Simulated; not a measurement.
```json
{"subject": "GdIn3: spectral function in the small cell's zone", "lattice_ang": [[4.6393, 0.0, 0.0], [0.0, 4.6393, 0.0], [0.0, 0.0, 4.6393]], "atoms": [["Gd", 0.0, 0.0, 0.0], ["In", 0.5, 0.5, 0.0], ["In", 0.0, 0.5, 0.5], ["In", 0.5, 0.0, 0.5]], "method": "DFT, LDA+U, plane-wave PAW, default files, scalar-relativistic", "program": "unnamed code", "settings": "cutoff 420 eV, 8×8×8 k-mesh, Fermi-Dirac occupations, smearing width 0.05 eV, collinear spin, photon energies (21.2, 40.8, 1253.6, 1486.7, 5414.7) eV, gaussian fwhm 0.6 eV, lorentzian fwhm at zero 0.1 eV, lorentzian slope 0.05 eV per eV, sample temperature 20 K, light unpolarised, analyser angle 54.7 deg from the beam (unpolarised) or the polarisation (linear), emission gaussian fwhm 0.8 eV, DOS k mesh 10×10×10, DOS method tetrahedron, spectral half width 0.2 eV, supercell matrix ([-1, 1, 1], [1, -1, 1], [1, 1, -1]), paw, starting moments 7 0 0 0 μB", "cost": "1 run, 12 s in all on 4 threads of Intel Xeon Platinum 8488C (Sapphire Rapids), shared host (the runs of this entry)", "notes": "The run is spin-polarised, with a total moment of 7.15 μB a cell (absolute 7.29). The program’s warnings: filled band counts differ across k points. At 1486.7 eV the valence spectrum has its highest listed peak within 13 eV at 8.3 eV (Gd 4f), and the deeper In 4d line at 14.3 eV is higher still (without the spin–orbit splitting that a measurement shows). Band theory can’t give the multiplets or the screened and unscreened peaks that open f shells show in photoemission, so the f part is a rough guide. Spin–orbit coupling is left out, which matters for the heavy atoms here.", "results": {"least_gap_of_the_main_run_on_its_meshes_and_path": "under 0.05 eV or none", "weight_of_the_stored_levels_near_the_edges_6_ev_each_way_at_most_held_by_levels_of_under_half_a_state": "70 %, in 20.0 levels a point", "strongest_listed_peak_within_13_ev_of_the_zero_at_1486p7_ev": "8.3 eV binding, mostly Gd 4f", "strongest_listed_peak_within_13_ev_of_the_zero_at_21p2_ev": "1.2 eV binding, mostly Gd 5d", "gd_4f_centre_of_the_filled_part": "-8.33 eV (7.0 states an atom)"}}
```

[Logs are printed without paths, hosts, clocks, repeated set-up lines and the standing remarks that a program may print on its own settings, such as how far it seeks lower states.]

[Hosts, paths, dates, database ids (printed as entryN), source tags and the programs' standing remarks are cut or masked in the printed files.]

[Maps of the electrostatic potential energy from the program leave out the sawtooth potential of an applied field or a dipole correction, so their vacuum need not be flat; work functions include it.]
